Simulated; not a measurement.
# The complex V_F-Pt_Mg in MgF2 (P4_2/mnm) at charge +1

One charge state (+1) of a complex in MgF2 (P4_2/mnm), run in a cell of 72 host atoms with 1 site emptied and Pt put on another atom's site.

Main program and level: unnamed code; plane-wave PAW DFT, PBEsol; relaxation and single points of a defect supercell at fixed charge in a uniform background.

## Step 1: Starting point

The cell holds 71 atoms: 23 Mg, 47 F and 1 Pt. Its edges and angles: a = 9.279 Å, b = 9.279 Å, c = 9.191 Å, α = 90.0°, β = 90.0°, γ = 90.0°. It derives from MgF2 (space group P4_2/mnm). Nearest the centre at fractional (0.326, 0.674, 0.500): Pt25 at 1.00 Å, F28 at 2.24 Å, F32 at 2.24 Å, F27 at 2.24 Å, F34 at 2.24 Å, Mg61 at 2.75 Å, Mg67 at 2.75 Å, F29 at 2.99 Å. The cell carries charge +1.

Coordinates:

```xyz
71
Lattice="9.2787 0.0000 0.0000 0.0000 9.2787 0.0000 0.0000 0.0000 9.1909" Properties=species:S:1:pos:R:3 pbc="T T T"
Mg    2.3197    2.3197    1.5318
Mg    0.0000    0.0000    0.0000
F     3.2315    3.2315    0.0000
F     3.7276    0.9118    1.5318
F     1.4079    1.4079    0.0000
F     0.9118    3.7276    1.5318
Mg    2.3197    2.3197    4.5955
Mg    0.0000    0.0000    3.0636
F     3.2315    3.2315    3.0636
F     3.7276    0.9118    4.5955
F     1.4079    1.4079    3.0636
F     0.9118    3.7276    4.5955
Mg    2.3197    2.3197    7.6591
Mg    0.0000    0.0000    6.1273
F     3.2315    3.2315    6.1273
F     3.7276    0.9118    7.6591
F     1.4079    1.4079    6.1273
F     0.9118    3.7276    7.6591
Mg    2.3197    6.9591    1.5318
Mg    0.0000    4.6394    0.0000
F     3.2315    7.8709    0.0000
F     3.7276    5.5512    1.5318
F     1.4079    6.0472    0.0000
F     0.9118    8.3669    1.5318
Pt    2.3197    6.9591    4.5955
Mg    0.0000    4.6394    3.0636
F     3.2315    7.8709    3.0636
F     1.4079    6.0472    3.0636
F     0.9118    8.3669    4.5955
Mg    2.3197    6.9591    7.6591
Mg    0.0000    4.6394    6.1273
F     3.2315    7.8709    6.1273
F     3.7276    5.5512    7.6591
F     1.4079    6.0472    6.1273
F     0.9118    8.3669    7.6591
Mg    6.9591    2.3197    1.5318
Mg    4.6394    0.0000    0.0000
F     7.8709    3.2315    0.0000
F     8.3669    0.9118    1.5318
F     6.0472    1.4079    0.0000
F     5.5512    3.7276    1.5318
Mg    6.9591    2.3197    4.5955
Mg    4.6394    0.0000    3.0636
F     7.8709    3.2315    3.0636
F     8.3669    0.9118    4.5955
F     6.0472    1.4079    3.0636
F     5.5512    3.7276    4.5955
Mg    6.9591    2.3197    7.6591
Mg    4.6394    0.0000    6.1273
F     7.8709    3.2315    6.1273
F     8.3669    0.9118    7.6591
F     6.0472    1.4079    6.1273
F     5.5512    3.7276    7.6591
Mg    6.9591    6.9591    1.5318
Mg    4.6394    4.6394    0.0000
F     7.8709    7.8709    0.0000
F     8.3669    5.5512    1.5318
F     6.0472    6.0472    0.0000
F     5.5512    8.3669    1.5318
Mg    6.9591    6.9591    4.5955
Mg    4.6394    4.6394    3.0636
F     7.8709    7.8709    3.0636
F     8.3669    5.5512    4.5955
F     6.0472    6.0472    3.0636
F     5.5512    8.3669    4.5955
Mg    6.9591    6.9591    7.6591
Mg    4.6394    4.6394    6.1273
F     7.8709    7.8709    6.1273
F     8.3669    5.5512    7.6591
F     6.0472    6.0472    6.1273
F     5.5512    8.3669    7.6591
```

The host's dielectric constants go in as inputs: (2.03, 2.03, 2.06) for the electrons alone, (5.73, 5.73, 4.84) with the ions, from a response run on this crystal (DFPT, PBEsol) at that run's own cell.

The cell's shortest repeat is 9.2 Å.

## Step 2: Geometry, PBEsol

Random displacements of about 0.05 Å break the site symmetry at the start, so that the relaxation can reach a distorted minimum if there is one. Forces are taken at one point at (¼, ¼, ¼). The cell holds 1 electron fewer than the neutral one, with a uniform background that keeps it neutral on the whole.

The input, qp1.relax/input.yaml:

```yaml
crystal:
  lattice:
    - [4.63936861, 0.0, 0.0]
    - [0.0, 4.63936861, 0.0]
    - [0.0, 0.0, 3.06364118]
  atoms:
    - { symbol: Mg, position: [0.5, 0.5, 0.5] }
    - { symbol: Mg, position: [0.0, 0.0, 0.0] }
    - { symbol: F, position: [0.69653738, 0.69653738, 0.0] }
    - { symbol: F, position: [0.80346262, 0.19653738, 0.5] }
    - { symbol: F, position: [0.30346262, 0.30346262, 0.0] }
    - { symbol: F, position: [0.19653738, 0.80346262, 0.5] }
  supercell: [2, 2, 3]
  defects: [{ vacancy: 27 }, { substitution: { at: 24, symbol: Pt } }]
total_charge: 1
basis:
  ecutwfc: 420
  xc_grid: 2
hamiltonian:
  xc: pbesol
  pseudopotentials: { kind: paw, paw: { folder: soft_1 }, xc_functional: pbe }
kpoints:
  mp_grid: { grid: [1, 1, 1], shift: [0.25, 0.25, 0.25] }
scf:
  occupations: { method: fixed }
  max_iter: 80
output:
  forces: true
  charged_corrections:
    epsilon: [2.03, 2.03, 2.06]
    static_epsilon: [5.73, 5.73, 4.84]
    defect_position: [0.325866, 0.674134, 0.5]
relax:
  f_tol: 0.02
  max_steps: 80
  random_displacement: { amplitude: 0.05, seed: 8476 }
checkpoint:
  write: "../qp1.relax.run"
  compress: false
  write_wavefunctions: true
  write_every: 100000
```

On the command line:

```bash
$ dft run input.yaml --threads 4 --pin off --max-ram 15073MiB --backend cpu --events-out ev --progress --plain --runs-dir out
```

Numbers of over 12 decimals in the logs are rounded to 6 here.

What it wrote:

```text
[... repeated set-up lines and file paths are left out, and long positions are rounded to six places ...]
Engine: dft, aarch64-unknown-linux-gnu
Pseudopotentials: kind: paw
Pseudopotential: Mg, paw, valence charge 10, recommended cutoff 420 eV (normal), soft_1/Mg.paw
Pseudopotential: F, paw, valence charge 7, recommended cutoff 420 eV (normal), soft_1/F.paw
Pseudopotential: Pt, paw, valence charge 18, recommended cutoff 420 eV (normal), soft_1/Pt.paw
Functional definition: PBEsol
  exchange = pbesol_x
  correlation = pbesol_c
Crystal: 71 atoms, lattice volume = 791.292 Å³
Basis set: ecut = 420 eV, 15483 PW (Γ), exchange–correlation on 128×128×128 points (8 copies of the dense FFT grid, shifted against one another)
Bands: 359, of which v1, the nominal top of the filled ones, is band 288 counted from 1 (287 counted from 0)
Symmetry: 1 space group operations
k-points: 1
Non-local potential: Mg, projectors of the file, l = 0: 3, l = 1: 2, l = 2: 1
Non-local potential: F, projectors of the file, l = 0: 2, l = 1: 2, l = 2: 1
Non-local potential: Pt, projectors of the file, l = 0: 3, l = 1: 2, l = 2: 2, l = 3: 1
PAW form: soft (Blöchl's): semilocal exchange-correlation on the pseudo side does not see the compensation charge
PAW frozen core: Mg, regenerated for the run's functional, and the local potential with it (the file was generated under x = pbe(κ = 0.804, μ = 0.219515), c = pbe(β = 0.066725))
PAW frozen core: F, regenerated for the run's functional, and the local potential with it (the file was generated under x = pbe(κ = 0.804, μ = 0.219515), c = pbe(β = 0.066725))
PAW frozen core: Pt, regenerated for the run's functional, and the local potential with it (the file was generated under x = pbe(κ = 0.804, μ = 0.219515), c = pbe(β = 0.066725))
PAW one-centre angular grid: Mg, 110 points (default); XC on 64 Gauss nodes
PAW one-centre angular grid: F, 110 points (default); XC on 64 Gauss nodes
PAW one-centre angular grid: Pt, 590 points (default); XC on 64 Gauss nodes
Initial density: superposition of atomic densities (chi_scale 0.1, normalization cell, long waves kept (reshape's long-wave potential 0.49 eV rms))
Initial wavefunctions: pseudopotential atomic-orbital guess
Functional: x = pbesol(κ = 0.804, μ = 0.123457), c = pbesol(β = 0.046)
SCF iter   1: F=—  HF=-94126.233567 eV  |F-HF|=—  |Δ(HF+E_count)|=         —  Δρ=1.23e-1  dr2=8.55e1  ethr=3.10e-3  ⟨swp⟩=5.0  Hψ=1065  notcnv=0  defer=69
preconditioner: auto → Resta (q_TF=auto, 2.588 Å⁻¹)  ε∞=3.1  [insulator: Δε(μ)=1.830 eV  Ē_g=17.926 eV  n_scr=250 (ndim 8)  ℏωp=25.9 eV  f_vac=0.007  ε∞_Penn≈3.1]
SCF iter   2: F=—  HF=-94101.870021 eV  |F-HF|=—  |Δ(HF+E_count)|=    2.44e1  Δρ=5.27e-2  dr2=1.86e1  ethr=3.10e-3  ⟨swp⟩=3.0  Hψ=679  notcnv=0  defer=68
SCF iter   3: F=—  HF=-94098.695270 eV  |F-HF|=—  |Δ(HF+E_count)|=    3.17e0  Δρ=2.44e-2  dr2=5.12e0  ethr=3.10e-3  ⟨swp⟩=2.0  Hψ=575  notcnv=0  defer=69
SCF iter   4: F=—  HF=-94097.717151 eV  |F-HF|=—  |Δ(HF+E_count)|=   9.78e-1  Δρ=1.20e-2  dr2=1.17e0  ethr=8.88e-4  ⟨swp⟩=3.0  Hψ=652  notcnv=0  defer=69
SCF iter   5: F=—  HF=-94097.517714 eV  |F-HF|=—  |Δ(HF+E_count)|=   1.99e-1  Δρ=3.39e-3  dr2=9.73e-2  ethr=2.03e-4  ⟨swp⟩=3.0  Hψ=652  notcnv=0  defer=69
SCF iter   6: F=—  HF=-94097.521071 eV  |F-HF|=—  |Δ(HF+E_count)|=   3.36e-3  Δρ=1.07e-3  dr2=7.62e-3  ethr=1.69e-5  ⟨swp⟩=2.0  Hψ=526  notcnv=0  defer=69
SCF iter   7: F=—  HF=-94097.529121 eV  |F-HF|=—  |Δ(HF+E_count)|=   8.05e-3  Δρ=6.18e-4  dr2=1.78e-3  ethr=1.32e-6  ⟨swp⟩=2.0  Hψ=487  notcnv=0  defer=69
SCF iter   8: F=—  HF=-94097.529018 eV  |F-HF|=—  |Δ(HF+E_count)|=   1.04e-4  Δρ=1.17e-4  dr2=7.42e-5  ethr=3.09e-7  ⟨swp⟩=2.0  Hψ=487  notcnv=0  defer=69
SCF iter   9: F=—  HF=-94097.529132 eV  |F-HF|=—  |Δ(HF+E_count)|=   1.14e-4  Δρ=3.39e-5  dr2=5.89e-6  ethr=1.74e-9  ⟨swp⟩=3.0  Hψ=1209  notcnv=0
SCF iter  10: F=-94097.529137 eV  HF=-94097.529137 eV  |F-HF|=7.24e-7  |Δ(HF+E_count)|=   5.57e-6  Δρ=1.85e-5  dr2=1.66e-6  ethr=1.02e-9  ⟨swp⟩=2.0  Hψ=1135  notcnv=0
SCF 1 converged in 10 iterations: F = -94097.529137 eV  dr2 = 1.66e-6
  greatest PAW one-centre occupation: 1.000 electrons in one spin orbital (limit 2), on the Mg atom at site 30 (counted from 0), in its partial waves of l = 0
relax step   1: F+E_penalty+E_count = -94097.52913657 eV  Δ(F+E_penalty+E_count) = +0.000e0 eV  max|allowed force component| = 2.925e0 eV/Å  Δτ_max = 0.0000 Å  (10 SCF iters, dr2 threshold 1.00e-5 eV, accepted)
[... the SCF cycles and remarks between the steps are left out from here to the last step ...]
relax step   2: F+E_penalty+E_count = -94098.79967053 eV  Δ(F+E_penalty+E_count) = -1.271e0 eV  max|allowed force component| = 1.056e0 eV/Å  Δτ_max = 0.1576 Å  (6 SCF iters, dr2 threshold 1.00e-4 eV, accepted)
relax step   3: F+E_penalty+E_count = -94099.26537177 eV  Δ(F+E_penalty+E_count) = -4.657e-1 eV  max|allowed force component| = 1.573e0 eV/Å  Δτ_max = 0.1877 Å  (6 SCF iters, dr2 threshold 6.97e-5 eV, accepted)
relax step   4: F+E_penalty+E_count = -94099.54632197 eV  Δ(F+E_penalty+E_count) = -2.810e-1 eV  max|allowed force component| = 4.102e-1 eV/Å  Δτ_max = 0.1198 Å  (5 SCF iters, dr2 threshold 1.00e-4 eV, accepted)
relax step   5: F+E_penalty+E_count = -94099.57006692 eV  Δ(F+E_penalty+E_count) = -2.374e-2 eV  max|allowed force component| = 4.867e-2 eV/Å  Δτ_max = 0.0453 Å  (5 SCF iters, dr2 threshold 1.14e-5 eV, accepted)
SCF iter   1: F=—  HF=-94099.569998 eV  |F-HF|=—  |Δ(HF+E_count)|=         —  Δρ=6.97e-4  dr2=1.47e-3  ethr=4.49e-6  ⟨swp⟩=5.0  Hψ=687  notcnv=0  defer=69
SCF iter   2: F=—  HF=-94099.569766 eV  |F-HF|=—  |Δ(HF+E_count)|=   2.32e-4  Δρ=3.55e-4  dr2=3.78e-4  ethr=2.56e-7  ⟨swp⟩=2.0  Hψ=607  notcnv=0  defer=69
SCF iter   3: F=—  HF=-94099.569747 eV  |F-HF|=—  |Δ(HF+E_count)|=   1.89e-5  Δρ=1.26e-4  dr2=1.03e-4  ethr=6.56e-8  ⟨swp⟩=2.0  Hψ=582  notcnv=0  defer=66
SCF iter   4: F=—  HF=-94099.569709 eV  |F-HF|=—  |Δ(HF+E_count)|=   3.85e-5  Δρ=1.98e-5  dr2=1.64e-6  ethr=1.78e-8  ⟨swp⟩=2.0  Hψ=557  notcnv=0  defer=66
SCF iter   5: F=—  HF=-94099.571599 eV  |F-HF|=—  |Δ(HF+E_count)|=   1.89e-3  Δρ=6.51e-6  dr2=2.06e-7  ethr=2.85e-10  ⟨swp⟩=2.0  Hψ=578  notcnv=0  defer=66
SCF iter   6: F=-94099.571599 eV  HF=-94099.571599 eV  |F-HF|=2.16e-8  |Δ(HF+E_count)|=   4.41e-8  Δρ=2.93e-6  dr2=4.74e-8  ethr=1.74e-11  ⟨swp⟩=4.0  Hψ=1131  notcnv=0
SCF 6 converged in 6 iterations: F = -94099.571599 eV  dr2 = 4.74e-8
relax step   6: F+E_penalty+E_count = -94099.57159886 eV  Δ(F+E_penalty+E_count) = -1.532e-3 eV  max|allowed force component| = 5.455e-3 eV/Å  Δτ_max = 0.0052 Å  (6 SCF iters, accepted)
NSCF: frozen V_eff on 1 k-points
the band table was solved once a step of the walk had ended and its energy, with any forces and stress, was formed, with the checks that follow a solve (1488 applications of the Hamiltonian). They found nothing against the state; [...]
SCF converged after 6 iterations
Free energy (F): -94099.571599 eV
Harris-Foulkes:  -94099.571599 eV  (|F-HF|=2.16e-8)
Internal energy: -94099.571599 eV  (E = F + TS)
E sigma→0 (E₀):  -94099.571599 eV
Fermi energy:    4.596250 eV
--- Per-component energies (eV) ---
  E_band       = -9859.857520
  E_kinetic    = 11559.944201
  E_local      = -66692.221468  (includes V_loc(G=0)·N_el)
  E_nonlocal   = 8812.060822
  E_hartree    = 23430.055960
  E_xc         = -4423.448307
  E_vxc        = -5685.684283  (∫ρ·V_xc dr)
  E_paw        = -25330.445902  (= ΣΔE_a)
  E_vpaw       = -4714.094818  (= ΣTr[D̂ρ^β])
  E_aug_tail   = 0.030660  (compensation charges beyond the density's cutoff)
  E_ewald      = -41459.183234
  E_core_change = 3.635670  (= ΣΔE_core)
  E_smearing   = -0.000000  (= −TS)
  E_closure    = -0.000000  (closes the sum)
  E_deformation_potential = 12.963184  (in the stress; not in F)
  Σ components = -94099.571599   (vs F -94099.571599, Δ=0.00e0)
--- Forces (eV/Å), atoms counted from 1 ---
  atom   1  Mg    -0.00070119     0.00115923    -0.00010310
  atom   2  Mg    -0.00008723     0.00026754     0.00020967
  [... 16 atoms left out ...]
  atom  19  Mg    -0.00038974    -0.00017746     0.00444956
  [... 5 atoms left out ...]
  atom  25  Pt     0.00312400    -0.00390751     0.00095585
  [... 1 atom left out ...]
  atom  27  F      0.00296641     0.00472971    -0.00320791
  atom  28  F     -0.00472122    -0.00360515    -0.00304626
  atom  29  F      0.00373589    -0.00241096     0.00049302
  [... 2 atoms left out ...]
  atom  32  F      0.00359940     0.00461189     0.00285657
  atom  33  F     -0.00017185    -0.00009946     0.00075168
  atom  34  F     -0.00545519    -0.00306016     0.00284916
  [... 26 atoms left out ...]
  atom  61  Mg    -0.00126321     0.00038620    -0.00259347
  [... 5 atoms left out ...]
  atom  67  Mg    -0.00079116     0.00096249     0.00277167
  [... 4 atoms left out ...]
  max |Σ_I F_I| component: 4.75e-5 eV/Å
--- Charged-cell corrections in eV (Makov–Payne, q = +1.000 e, ε = [5.730, 5.730, 4.840]) ---
  F (periodic)     = -94099.571599  (uncorrected; the corrections below are reported, never added to it)
  E_corr1          = +0.406973  (monopole, q²α_M/2ε̄L, of the cell on which ε is isotropic)
  F Makov-Payne    = -94099.164626  (F + E_corr1; no measured alignment; for a localised charge, not one spread in a band: unchecked)
  no potential alignment in this run, which stands beside a crystal: run the host's input off dft write-host-input, and read the two finished runs by dft place-levels (neither reads a slab, a wire or a sheet, whose cell leaves a vacuum)
--- Band table (eV) ---
  k-point 0: bands = ["-92.9730", "-68.3982", "-68.3978", "-68.3576", [... 351 left out ...] "17.9324", "17.9667", "18.0048", "18.0360"]
--- Relaxed structure (6 steps of the walk, 6 accepted, 0 SCFs on fresh bases) ---
  F+E_penalty+E_count = -94099.57159886 eV   max|allowed force component| = 5.455e-3 eV/Å
  atoms:
    - { symbol: Mg, position: [0.248876, 0.250803, 0.166564] }
    - { symbol: Mg, position: [0.002610, -0.001932, -9.680253097231704e-7] }
    [... 16 atoms left out ...]
    - { symbol: Mg, position: [0.250872, 0.749829, 0.161790] }
    [... 5 atoms left out ...]
    - { symbol: Pt, position: [0.274745, 0.725971, 0.499994] }
    [... 1 atom left out ...]
    - { symbol: F, position: [0.363614, 0.831939, 0.335154] }
    - { symbol: F, position: [0.168795, 0.637067, 0.335143] }
    - { symbol: F, position: [0.085345, 0.915192, 0.499997] }
    [... 2 atoms left out ...]
    - { symbol: F, position: [0.363606, 0.831947, 0.664856] }
    - { symbol: F, position: [0.402644, 0.598090, 0.835346] }
    - { symbol: F, position: [0.168827, 0.637049, 0.664840] }
    [... 26 atoms left out ...]
    - { symbol: Mg, position: [0.505067, 0.495635, 0.322278] }
    [... 5 atoms left out ...]
    - { symbol: Mg, position: [0.505060, 0.495620, 0.677721] }
    [... 4 atoms left out ...]
```

Elapsed: 79 s, on 4 threads of Arm Neoverse V2, shared host; peak memory 1.8 GiB; 4.9 min of CPU time.

Relaxation path:

| step | energy less that of the first step (eV) | largest force component (eV/Å) |
| --- | --- | --- |
| 1 | 0.0000 | 2.9247 |
| 2 | -1.2705 | 1.0562 |
| 3 | -1.7362 | 1.5730 |
| 4 | -2.0172 | 0.4102 |
| 5 | -2.0409 | 0.0487 |
| 6 | -2.0425 | 0.0055 |

The atoms that moved most (Å, from the sites as typed, ahead of the random displacement, the mean shift of all atoms taken out):

| atom | dx | dy | dz | length |
| --- | --- | --- | --- | --- |
| Pt25 | 0.225 | -0.224 | 0.000 | 0.317 |
| F34 | 0.154 | -0.138 | -0.017 | 0.207 |
| F28 | 0.153 | -0.137 | 0.017 | 0.207 |
| F27 | 0.137 | -0.153 | 0.017 | 0.206 |
| F32 | 0.137 | -0.153 | -0.017 | 0.206 |
| F29 | -0.125 | 0.123 | 0.000 | 0.176 |
| F47 | -0.109 | 0.109 | 0.000 | 0.154 |
| Mg61 | 0.042 | -0.042 | -0.102 | 0.118 |

The largest force component ends at 0.0055 eV/Å, within the tolerance of 0.02 eV/Å. The energy fell by 2.04 eV, counted from the randomly displaced start.

The atoms nearest to the centre after the run:

| atom | distance (Å) |
| --- | --- |
| Pt25 | 0.676 |
| F34 | 2.130 |
| F28 | 2.130 |
| F27 | 2.136 |
| F32 | 2.136 |
| Mg61 | 2.859 |
| Mg67 | 2.859 |
| F29 | 3.160 |

(Part 1 of 2 ends here.)

[Logs are printed without paths, hosts, clocks, repeated set-up lines and the standing remarks that a program may print on its own settings, such as how far it seeks lower states.]

[Hosts, paths, dates, database ids (printed as entryN), source tags and the programs' standing remarks are cut or masked in the printed files.]

[A defect's name tells the site on which it was built; relaxed atoms can leave that site.]

[For some hosts the program warned that the k-mesh of the response run may be too coarse for force constants and the static dielectric constant; such warnings are not shown here.]
